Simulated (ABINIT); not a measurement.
# NaF (Villiaumite): a self-consistent loop beyond G0W0, cycle by cycle, part 3 of 3

How far does self-consistency move the gap of NaF (Villiaumite)?

ABINIT 10.8.3; PBEsol and many-body steps on it, plane waves. Known limits of the many-body steps: not at the basis limit; coarse k mesh.

So far. Step 10 (evGW, cycle 1): Against G0W0 in ABINIT (4×4×4 mesh, 38 bands, screening to 130.6 eV, Godby-Needs plasmon pole), the gap moves by +1.680 eV. Step 13 (evGW, cycle 2): Against the cycle before, the gap moves by +0.143 eV.

**16. evGW, cycle 3**

This step: evGW on PBEsol, plane waves, norm-conserving pseudopotentials.

Contents of run.abi:

```
acell 3*1.0 Angstrom
rprim 
  -0.000000000000 2.320000000000 2.320000000000
  2.320000000000 -0.000000000000 2.320000000000
  2.320000000000 2.320000000000 -0.000000000000
ntypat 2
znucl 11 9
natom 2
typat 1 2
xred 
  0.000000000000 0.000000000000 0.000000000000
  0.500000000000 0.500000000000 0.500000000000
pp_dirpath "pseudos"
pseudos "Na.upf, F.upf"
ecut 38
ngkpt 4 4 4
nshiftk 1
shiftk 0 0 0
kptopt 1
chksymbreak 0
istwfk *1
occopt 1
irdwfk 1
optdriver 4
nband 38
gwcalctyp 10
ecutsigx 38
symsigma 1
nkptgw 8
kptgw 
  0.0000000000 0.0000000000 0.0000000000
  0.2500000000 0.0000000000 0.0000000000
  0.5000000000 0.0000000000 0.0000000000
  0.2500000000 0.2500000000 0.0000000000
  0.5000000000 0.2500000000 0.0000000000
  -0.2500000000 0.2500000000 0.0000000000
  0.5000000000 0.5000000000 0.0000000000
  -0.2500000000 0.5000000000 0.2500000000
bdgw 
  1 15
  1 15
  1 15
  1 15
  1 15
  1 15
  1 15
  1 15
ecuteps 4.8
irdscr 1
ppmodel 1
irdqps 1
indata_prefix "in"
outdata_prefix "out"
tmpdata_prefix "tmp"
```

Started as:

```sh
OMP_NUM_THREADS=1 mpirun -n 4 abinit run.abi > log
```

Numbers of over 12 decimals in the logs are rounded to 6 here.

Log:

```text
.Version 10.8.3 of ABINIT. v10.8.2 released Aug 2026.

 Symmetries : space group Fm -3 m (#225); Bravais cF (face-center cubic)
[... echo of the input left out ...]
== DATASET  1 ==================================================================
-   mpi_nproc: 4, omp_nthreads: 1 (-1 if OMP is not activated)

--- !DatasetInfo
iteration_state: {dtset: 1, }
dimensions: {natom: 2, nkpt: 8, mband: 38, nsppol: 1, nspinor: 1, nspden: 1, mpw: 1917, }
cutoff_energies: {ecut:  38.0, pawecutdg:  -1.0, }
[...]
.  kptgw no:  3; Maximum DeltaE = (  -6.705   0.096) for band index:  1
[...]
.  kptgw no:  7; Maximum DeltaE = (   1.370  -0.053) for band index:  1
.  kptgw no:  8; Maximum DeltaE = (   0.429  -1.897) for band index:  1

== END DATASET(S) ==============================================================
================================================================================

 -outvars: echo values of variables after computation  --------
           etotal      0.0000000000E+00
            nband          38
             nkpt           8
          spgroup         225
 [... the other variables as echoed above ...]

 Calculation completed.
```

Run time: 12 s. Hardware: 4 MPI ranks of Arm Neoverse V2, shared host; peak memory 0.78 GiB; 49 s of CPU time.

This step gave:

```
quasiparticle gap on the mesh                         : 12.31 eV
gap of the density functional on the mesh             : 6.181 eV
k of the valence top                                  : 0, 0, 0
k of the conduction bottom                            : 0, 0, 0
least direct quasiparticle gap on the computed points : 12.31 eV
```

Against the cycle before, the gap moves by +0.018 eV.

**17. Screening, 4×4×4 mesh, 38 bands, screening to 130.6 eV**

This step: RPA screening on PBEsol, plane waves, norm-conserving pseudopotentials.

Contents of run.abi:

```
acell 3*1.0 Angstrom
rprim 
  -0.000000000000 2.320000000000 2.320000000000
  2.320000000000 -0.000000000000 2.320000000000
  2.320000000000 2.320000000000 -0.000000000000
ntypat 2
znucl 11 9
natom 2
typat 1 2
xred 
  0.000000000000 0.000000000000 0.000000000000
  0.500000000000 0.500000000000 0.500000000000
pp_dirpath "pseudos"
pseudos "Na.upf, F.upf"
ecut 38
ngkpt 4 4 4
nshiftk 1
shiftk 0 0 0
kptopt 1
chksymbreak 0
istwfk *1
occopt 1
irdwfk 1
optdriver 3
nband 38
ecuteps 4.8
inclvkb 2
awtr 1
symchi 1
gwcalctyp 10
mbpt_sciss 6.617 eV
nqptdm 1
qptdm 
  0 0 0
indata_prefix "in"
outdata_prefix "out"
tmpdata_prefix "tmp"
```

Log:

```text
.Version 10.8.3 of ABINIT. v10.8.2 released Aug 2026.

 Symmetries : space group Fm -3 m (#225); Bravais cF (face-center cubic)
[... echo of the input left out ...]
== DATASET  1 ==================================================================
-   mpi_nproc: 4, omp_nthreads: 1 (-1 if OMP is not activated)

--- !DatasetInfo
iteration_state: {dtset: 1, }
dimensions: {natom: 2, nkpt: 8, mband: 38, nsppol: 1, nspinor: 1, nspden: 1, mpw: 1917, }
cutoff_energies: {ecut:  38.0, pawecutdg:  -1.0, }
[...]
[... chi0 elements left out ...]
 For q-point:  0.000010 0.000020 0.000030
  dielectric constant =   1.5741
  dielectric constant without local fields =   1.6240

  Average fulfillment of the sum rule on Im[epsilon] for q-point    1 :     40.38  [%]
[... wings left out ...]
== END DATASET(S) ==============================================================
================================================================================

 -outvars: echo values of variables after computation  --------
           etotal      0.0000000000E+00
            nband          38
             nkpt           8
          spgroup         225
 [... the other variables as echoed above ...]

 Calculation completed.
```

It took 2.1 s on 4 MPI ranks; peak memory 0.1 GiB; 8.1 s of CPU time.

Numbers from this step:

* ε∞ with local fields, on this mesh, along the program's q direction: 1.574
* the same without local fields: 1.624
* plasma frequency: 29.72 eV
* plane waves in the screening matrix: 65

This screening uses the functional's bands under a rigid shift, the mean opening of the cycle before.

**18. Screening, 4×4×4 mesh, 38 bands, screening to 130.6 eV**

This step: RPA screening on PBEsol from quasiparticle energies, plane waves, norm-conserving pseudopotentials.

Changes to run.abi since step 17:

```diff
@@ -29,7 +29,13 @@
 symchi 1
+irdqps 1
 gwcalctyp 10
-mbpt_sciss 6.617 eV
-nqptdm 1
+nqptdm 7
 qptdm 
-  0 0 0
+  0.2500000000 0.0000000000 0.0000000000
+  0.5000000000 0.0000000000 0.0000000000
+  0.2500000000 0.2500000000 0.0000000000
+  0.5000000000 0.2500000000 0.0000000000
+  -0.2500000000 0.2500000000 0.0000000000
+  0.5000000000 0.5000000000 0.0000000000
+  -0.2500000000 0.5000000000 0.2500000000
 indata_prefix "in"
```

Contents of mrgscr.stdin:

```
2
merged
q0_SCR
out_SCR
1
```

Started as:

```sh
OMP_NUM_THREADS=1 mpirun -n 4 abinit run.abi > log; mrgscr < mrgscr.stdin
```

Log:

```text
.Version 10.8.3 of ABINIT. v10.8.2 released Aug 2026.

 Symmetries : space group Fm -3 m (#225); Bravais cF (face-center cubic)
[... echo of the input left out ...]
== DATASET  1 ==================================================================
-   mpi_nproc: 4, omp_nthreads: 1 (-1 if OMP is not activated)

--- !DatasetInfo
iteration_state: {dtset: 1, }
dimensions: {natom: 2, nkpt: 8, mband: 38, nsppol: 1, nspinor: 1, nspden: 1, mpw: 1917, }
cutoff_energies: {ecut:  38.0, pawecutdg:  -1.0, }
[...]
q-point number  1        q = ( 0.250000, 0.000000, 0.000000) [r.l.u.]
--------------------------------------------------------------------------------
[... chi0 elements left out ...]
  Average fulfillment of the sum rule on Im[epsilon] for q-point    2 :     61.93  [%]

--------------------------------------------------------------------------------
  q-point number  2        q = ( 0.500000, 0.000000, 0.000000) [r.l.u.]
--------------------------------------------------------------------------------
[... chi0 elements left out ...]
  Average fulfillment of the sum rule on Im[epsilon] for q-point    3 :     53.61  [%]

 [... 5 further q-points ...]
```

The job ended after 4 s (4 MPI ranks; peak memory 0.38 GiB; 15 s of CPU time).

Numbers from this step:

```
plasma frequency                    : 29.72 eV
plane waves in the screening matrix : 65
```

This screening reads the quasiparticle levels of the cycle before.

**19. evGW, cycle 4**

This step: evGW on PBEsol, plane waves, norm-conserving pseudopotentials.

Changes to run.abi since step 18:

```diff
@@ -23,12 +23,10 @@
 irdwfk 1
-optdriver 3
+optdriver 4
 nband 38
-ecuteps 4.8
-inclvkb 2
-awtr 1
-symchi 1
-irdqps 1
 gwcalctyp 10
-nqptdm 7
-qptdm 
+ecutsigx 38
+symsigma 1
+nkptgw 8
+kptgw 
+  0.0000000000 0.0000000000 0.0000000000
   0.2500000000 0.0000000000 0.0000000000
@@ -40,2 +38,15 @@
   -0.2500000000 0.5000000000 0.2500000000
+bdgw 
+  1 15
+  1 15
+  1 15
+  1 15
+  1 15
+  1 15
+  1 15
+  1 15
+ecuteps 4.8
+irdscr 1
+ppmodel 1
+irdqps 1
 indata_prefix "in"
```

Started as:

```sh
OMP_NUM_THREADS=1 mpirun -n 4 abinit run.abi > log
```

Log:

```text
.Version 10.8.3 of ABINIT. v10.8.2 released Aug 2026.

 Symmetries : space group Fm -3 m (#225); Bravais cF (face-center cubic)
[... echo of the input left out ...]
== DATASET  1 ==================================================================
-   mpi_nproc: 4, omp_nthreads: 1 (-1 if OMP is not activated)

--- !DatasetInfo
iteration_state: {dtset: 1, }
dimensions: {natom: 2, nkpt: 8, mband: 38, nsppol: 1, nspinor: 1, nspden: 1, mpw: 1917, }
cutoff_energies: {ecut:  38.0, pawecutdg:  -1.0, }
[...]
.  kptgw no:  6; Maximum DeltaE = (  -0.331  -2.958) for band index:  1
.  kptgw no:  7; Maximum DeltaE = (  -2.375  -0.829) for band index:  1
.  kptgw no:  8; Maximum DeltaE = (  -0.342  -1.409) for band index:  1

== END DATASET(S) ==============================================================
================================================================================

 -outvars: echo values of variables after computation  --------
           etotal      0.0000000000E+00
            nband          38
             nkpt           8
          spgroup         225
 [... the other variables as echoed above ...]

 Calculation completed.
```

Elapsed: 13 s, on 4 MPI ranks; peak memory 0.78 GiB; 50 s of CPU time.

Numbers from this step:

```
quasiparticle gap on the mesh                         : 12.31 eV
gap of the density functional on the mesh             : 6.181 eV
k of the valence top                                  : 0, 0, 0
k of the conduction bottom                            : 0, 0, 0
least direct quasiparticle gap on the computed points : 12.31 eV
```

Against the cycle before, the gap moves by +0.002 eV.

**20. The runs together**

Times are wall times on 4 MPI ranks of Arm Neoverse V2, shared host, good to a factor of about two. A run's time includes the screening step that it read.

```tsv
run	mesh	bands	screening cutoff (eV)	DFT gap (eV)	gap on the mesh (eV)	direct (eV)	ε∞ used	time
G0W0	4×4×4	38	130.6	6.181	10.466	10.466	1.81	6.4 s
evGW0, cycle 1	4×4×4	38	130.6	6.181	11.200	11.200	1.81	17 s
evGW0, cycle 2	4×4×4	38	130.6	6.181	11.127	11.127	1.81	17 s
evGW0, cycle 3	4×4×4	38	130.6	6.181	11.123	11.123	1.81	17 s
evGW, cycle 1	4×4×4	38	130.6	6.181	12.146	12.146	1.61	19 s
evGW, cycle 2	4×4×4	38	130.6	6.181	12.289	12.289	1.58	19 s
evGW, cycle 3	4×4×4	38	130.6	6.181	12.307	12.307	1.57	18 s
evGW, cycle 4	4×4×4	38	130.6	6.181	12.309	12.309	1.57	19 s
```

**21. Outcome**

```yaml
g0w0: 10.466 eV
evgw0_cycle_1: 11.200 eV
evgw0_cycle_2: 11.127 eV
evgw0_cycle_3: 11.123 eV
evgw_cycle_1: 12.146 eV
evgw_cycle_2: 12.289 eV
evgw_cycle_3: 12.307 eV
evgw_cycle_4: 12.309 eV
known_limits: not at the basis limit; coarse k mesh
```

Only the bands that the input lists are updated; the others, empty or deep, keep the functional's energies or take a rigid shift. The evGW loop starts from the last levels of evGW0, so its cycles and time come on top of those. evGW0 ends at 11.12 eV, +0.66 eV from G0W0, after 3 cycles that took 38 s beside the first screening; the last moved the gap by 0.004 eV. evGW ends at 12.31 eV, +1.84 eV from G0W0, after 4 cycles that took 75 s beside the first screening; the last moved the gap by 0.002 eV. The first cycle of evGW0 takes the full correction, without the factor Z, so it overshoots the one-shot value. Bands and cutoff are finite, so the gap is not at the basis limit. The miss can reach some tenths of an eV and take either sign; the mesh is an error of its own. The 4×4×4 mesh is coarse for this cell, which bears on the long-range parts of exchange and screening. In the updated screening the q = 0 part is built from Kohn-Sham bands under a rigid shift, the other q from the quasiparticle levels.

[Paths, hosts, dates, memory and timing lines, banners, echoed tables and standing remarks are left out of the program output.]

[Logs are printed without paths, hosts, clocks, repeated set-up lines and the standing remarks that a program may print on its own settings, such as how far it seeks lower states.]

[Runs of the session that timed out or met a known fault of the program may be left out.]

[Hosts, paths, dates, database ids (printed as entryN), source tags and the programs' standing remarks are cut or masked in the printed files.]

[G0W0 gaps are taken among the corrected bands and points alone; a level outside them can change the order at an edge.]

[Where the unnamed code stands beside ABINIT at settings called matched, ABINIT's density can come from a denser mesh and the files from another edition; pairs whose starting gaps differed by over 0.03 eV were left out, so agreement reads better than it is.]
